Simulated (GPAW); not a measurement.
# Local fields in the dielectric function of BaS (Fm-3m), part 2 of 2

What do local fields and a kernel do to the response of BaS (Fm-3m)?

GPAW 26.7.0; PBE and many-body steps on it, plane waves.

So far. Step 4 (ALDA response): The static value is 4.76. Step 5 (RPA response, local-field cutoff (8×8×8 mesh, 86 bands …): The static value is 5.29.

## 6. RPA response, fewer bands (8×8×8 mesh, 10 bands, screening to 50 eV, broadening 0.2 eV)

Level of this step: linear response, RPA, on PBE, plane waves, PAW (GPAW).

Input file run.py:

```python
import json
import numpy as np
from gpaw.mpi import world
from gpaw.response.df import DielectricFunction

df = DielectricFunction('full.gpw',
    ecut=50,
    nbands=10,
    eta=0.2,
    frequencies={'type': 'nonlinear', 'domega0': 0.05, 'omega2': 10.0},
    intraband=False,
    txt='df.txt')
res = {'optical': {}, 'eels': []}
for d in 'x':
    y0, y = df.get_dielectric_function(direction=d, xc='RPA', filename=None)
    res['optical'][d] = [y0.real, y0.imag, y.real, y.imag]
res['w'] = df.get_frequencies()
for q_c in []:
    res['eels'].append(df.get_eels_spectrum(q_c=q_c, xc='RPA', filename=None))

if world.rank == 0:
    with open('result.json', 'w') as f:
        json.dump(res, f, default=lambda x: x.tolist())
```

Run with:

```console
$ mpirun -n 4 gpaw python run.py
```

Numbers of over 12 decimals in the logs are rounded to 6 here.

Output:

```text
Using integrator: PointIntegrator
NonLinearFrequencyDescriptor(from 0.000 to 32.214 eV, 277 points)
Nonperiodic BCs:  [False False False]
Using integrator: PointIntegrator
NonLinearFrequencyDescriptor(from 0.000 to 32.214 eV, 277 points)
Nonperiodic BCs:  [False False False]

Calculating chi0 body with:
    Ground state adapter containing:
    Number of spins: 1
    Number of kpoints: 512
    Number of irreducible kpoints: 29
    Number of completely occupied states: 8
    Number of partially occupied states: 8
    Occupied states memory: 1.6875 M / cpu

[...]
Ground state adapter containing:
    Number of spins: 1
    Number of kpoints: 512
    Number of irreducible kpoints: 29
    Number of completely occupied states: 8
    Number of partially occupied states: 8
    Occupied states memory: 1.6875 M / cpu

    Linear response parametrization:
    Number of frequency points: 277
    Planewave cutoff: 50.0
    Number of bands: 10
    Number of planewaves: 59
    Broadening (eta): 0.2
Integrating chi0 head and wings.

Symmetries of q_c:
    Direct symmetries (Uq -> q): 48
    Indirect symmetries (TUq -> q): 0
In total 48 allowed symmetries.

  [... matrices ...]
29 groups of equivalent kpoints. 94.3359375% reduction.

Integral kind: spectral function wings
```

It took 3.1 s on 4 MPI ranks of Arm Neoverse V2, shared host; peak memory 0.76 GiB.

This step gave:

```
ε at zero frequency           : 2.938
the same without local fields : 3.115
```

## 7. RPA response, scissors (8×8×8 mesh, 86 bands, screening to 50 eV, broadening 0.2 eV)

Changes to run.py since step 6:

```diff
@@ -7,3 +7,3 @@
     ecut=50,
-    nbands=10,
+    nbands=86,
     eta=0.2,
@@ -11,2 +11,3 @@
     intraband=False,
+    eshift=0.5,
     txt='df.txt')
```

Run with:

```console
$ mpirun -n 4 gpaw python run.py
```

Output:

```text
Using integrator: PointIntegrator
NonLinearFrequencyDescriptor(from 0.000 to 88.113 eV, 380 points)
Nonperiodic BCs:  [False False False]
Using integrator: PointIntegrator
NonLinearFrequencyDescriptor(from 0.000 to 88.113 eV, 380 points)
Nonperiodic BCs:  [False False False]

Calculating chi0 body with:
    Ground state adapter containing:
    Number of spins: 1
    Number of kpoints: 512
    Number of irreducible kpoints: 29
    Number of completely occupied states: 8
    Number of partially occupied states: 8
    Occupied states memory: 1.6875 M / cpu

[...]
Ground state adapter containing:
    Number of spins: 1
    Number of kpoints: 512
    Number of irreducible kpoints: 29
    Number of completely occupied states: 8
    Number of partially occupied states: 8
    Occupied states memory: 1.6875 M / cpu

    Linear response parametrization:
    Number of frequency points: 380
    Planewave cutoff: 50.0
    Number of bands: 86
    Number of planewaves: 59
    Broadening (eta): 0.2
Integrating chi0 head and wings.

Symmetries of q_c:
    Direct symmetries (Uq -> q): 48
    Indirect symmetries (TUq -> q): 0
In total 48 allowed symmetries.

  [... matrices ...]
29 groups of equivalent kpoints. 94.3359375% reduction.

Integral kind: spectral function wings
```

It took 6.2 s on 4 MPI ranks; peak memory 1.3 GiB; 24 s of CPU time.

This step gave:

```yaml
eps_at_zero_frequency: 4.246
the_same_without_local_fields: 4.946
```

The static value is 4.25.

RPA, broadening 0.2 eV. ε₂ against photon energy; read off at these points:

```csv
photon energy (eV),"xx, no local fields","xx, local fields"
0.0,0,0
1.0,0.0520,0.0405
2.0,0.163,0.126
3.0,1.20,0.898
4.0,2.35,1.73
5.0,3.92,3.05
6.0,6.36,4.86
6.4,7.19,5.94
7.0,6.83,5.61
7.2,7.19,6.21
8.0,4.89,4.43
9.0,2.88,2.80
10.0,1.63,1.56
11.0,1.29,0.987
12.0,1.24,0.867
13.0,1.01,0.601
14.0,1.40,0.710
15.0,1.68,1.15
16.0,1.54,1.34
17.0,1.82,1.19
18.0,2.49,1.13
18.2,2.60,1.12
19.0,1.78,1.16
20.0,0.914,1.29
21.0,0.698,0.919
22.0,0.498,0.816
23.0,0.364,0.668
24.0,0.270,0.627
25.0,0.216,0.485
26.0,0.154,0.458
27.0,0.120,0.328
28.0,0.140,0.259
29.0,0.144,0.271
30.0,0.108,0.275
31.0,0.0761,0.278
32.0,0.0624,0.180
33.0,0.0576,0.172
34.0,0.0550,0.131
35.0,0.0578,0.128
36.0,0.0647,0.151
37.0,0.0334,0.127
38.0,0.0312,0.0949
39.0,0.0277,0.0870
```

## 8. RPA response, tetrahedron integration (8×8×8 mesh, 86 bands, screening to 50 eV, broadening 0.2 eV)

Changes to run.py since step 7:

```diff
@@ -11,3 +11,3 @@
     intraband=False,
-    eshift=0.5,
+    integrationmode='tetrahedron integration',
     txt='df.txt')
```

Run with:

```console
$ mpirun -n 4 gpaw python run.py
```

Output:

```text
Using integrator: TetrahedronIntegrator
NonLinearFrequencyDescriptor(from 0.000 to 88.113 eV, 380 points)
Nonperiodic BCs:  [False False False]
Using integrator: TetrahedronIntegrator
NonLinearFrequencyDescriptor(from 0.000 to 88.113 eV, 380 points)
Nonperiodic BCs:  [False False False]

Calculating chi0 body with:
    Ground state adapter containing:
    Number of spins: 1
    Number of kpoints: 512
    Number of irreducible kpoints: 29
    Number of completely occupied states: 8
    Number of partially occupied states: 8
    Occupied states memory: 1.6875 M / cpu

[...]
Calculating chi0 optical extensions with:
    Ground state adapter containing:
    Number of spins: 1
    Number of kpoints: 512
    Number of irreducible kpoints: 29
    Number of completely occupied states: 8
    Number of partially occupied states: 8
    Occupied states memory: 1.6875 M / cpu

    Linear response parametrization:
    Number of frequency points: 380
    Planewave cutoff: 50.0
    Number of bands: 86
    Number of planewaves: 59
    Broadening (eta): 0.2
Integrating chi0 head and wings.

Symmetries of q_c:
    Direct symmetries (Uq -> q): 48
    Indirect symmetries (TUq -> q): 0
In total 48 allowed symmetries.

  [... matrices ...]
29 groups of equivalent kpoints. 94.3359375% reduction.
```

Wall time 6.8 s (4 MPI ranks); peak memory 1.3 GiB; 27 s of CPU time.

This step gave:

* ε at zero frequency: 4.499
* the same without local fields: 5.273

The static value is 4.50.

## 9. RPA response, unknown integration mode (8×8×8 mesh, 86 bands, screening to 30 eV, broadening 0.2 eV)

Changes to run.py since step 8:

```diff
@@ -6,3 +6,3 @@
 df = DielectricFunction('full.gpw',
-    ecut=50,
+    ecut=30,
     nbands=86,
@@ -11,3 +11,3 @@
     intraband=False,
-    integrationmode='tetrahedron integration',
+    integrationmode='gaussian',
     txt='df.txt')
```

Run with:

```console
$ mpirun -n 4 gpaw python run.py
```

Output:

```text

--- the script ended with ---
ValueError: Integration mode "gaussian" not implemented.
```

Elapsed: 12 s, on 4 MPI ranks; peak memory 0.66 GiB.

The run stopped with an error after 12 s.

The program's words: ValueError: Integration mode "gaussian" not implemented.

The fault put into this input: unknown integration mode.

## 10. The runs together

Times are wall times on 4 MPI ranks of Arm Neoverse V2, shared host, good to a factor of about two.

```csv
run,ε(0),without local fields,time
RPA response,4.50,5.29,24 s
ALDA response,4.76,5.29,8.7 s
"RPA response, local-field cutoff (8×8×8 mesh, 86 bands, screening to 5 eV, broadening 0.2 eV)",5.29,5.29,7.1 s
"RPA response, fewer bands (8×8×8 mesh, 10 bands, screening to 50 eV, broadening 0.2 eV)",2.94,3.11,3.1 s
"RPA response, scissors (8×8×8 mesh, 86 bands, screening to 50 eV, broadening 0.2 eV)",4.25,4.95,6.2 s
"RPA response, tetrahedron integration (8×8×8 mesh, 86 bands, screening to 50 eV, broadening 0.2 eV)",4.50,5.27,6.8 s
```

## 11. What came out

* RPA response: ε(0) 4.50
* ALDA response: ε(0) 4.76
* RPA response, local-field cutoff (8×8×8 mesh, 86 bands, screening to 5 eV, broadening 0.2 eV): ε(0) 5.29
* RPA response, fewer bands (8×8×8 mesh, 10 bands, screening to 50 eV, broadening 0.2 eV): ε(0) 2.94
* RPA response, scissors (8×8×8 mesh, 86 bands, screening to 50 eV, broadening 0.2 eV): ε(0) 4.25
* RPA response, tetrahedron integration (8×8×8 mesh, 86 bands, screening to 50 eV, broadening 0.2 eV): ε(0) 4.50

What this shows: In the optical limit the electronic ε(0) is 4.50, against 5.29 without local fields. ALDA response: ε(0) = 4.76. RPA response, local-field cutoff (8×8×8 mesh, 86 bands, screening to 5 eV, broadening 0.2 eV): ε(0) = 5.29. RPA response, fewer bands (8×8×8 mesh, 10 bands, screening to 50 eV, broadening 0.2 eV): ε(0) = 2.94. RPA response, scissors (8×8×8 mesh, 86 bands, screening to 50 eV, broadening 0.2 eV): ε(0) = 4.25. RPA response, tetrahedron integration (8×8×8 mesh, 86 bands, screening to 50 eV, broadening 0.2 eV): ε(0) = 4.50. ε(0) converges slowly with a Γ-centred mesh, and this one is not shown settled. Unless a shift is named, the levels are those of the density functional, and only a kernel with a long-range part can bind an exciton.

[Paths, hosts, dates, memory and timing lines, banners, echoed tables and standing remarks are left out of the program output.]

[Logs are printed without paths, hosts, clocks, repeated set-up lines and the standing remarks that a program may print on its own settings, such as how far it seeks lower states.]

[Runs of the session that timed out or met a known fault of the program may be left out.]

[Hosts, paths, dates, database ids (printed as entryN), source tags and the programs' standing remarks are cut or masked in the printed files.]
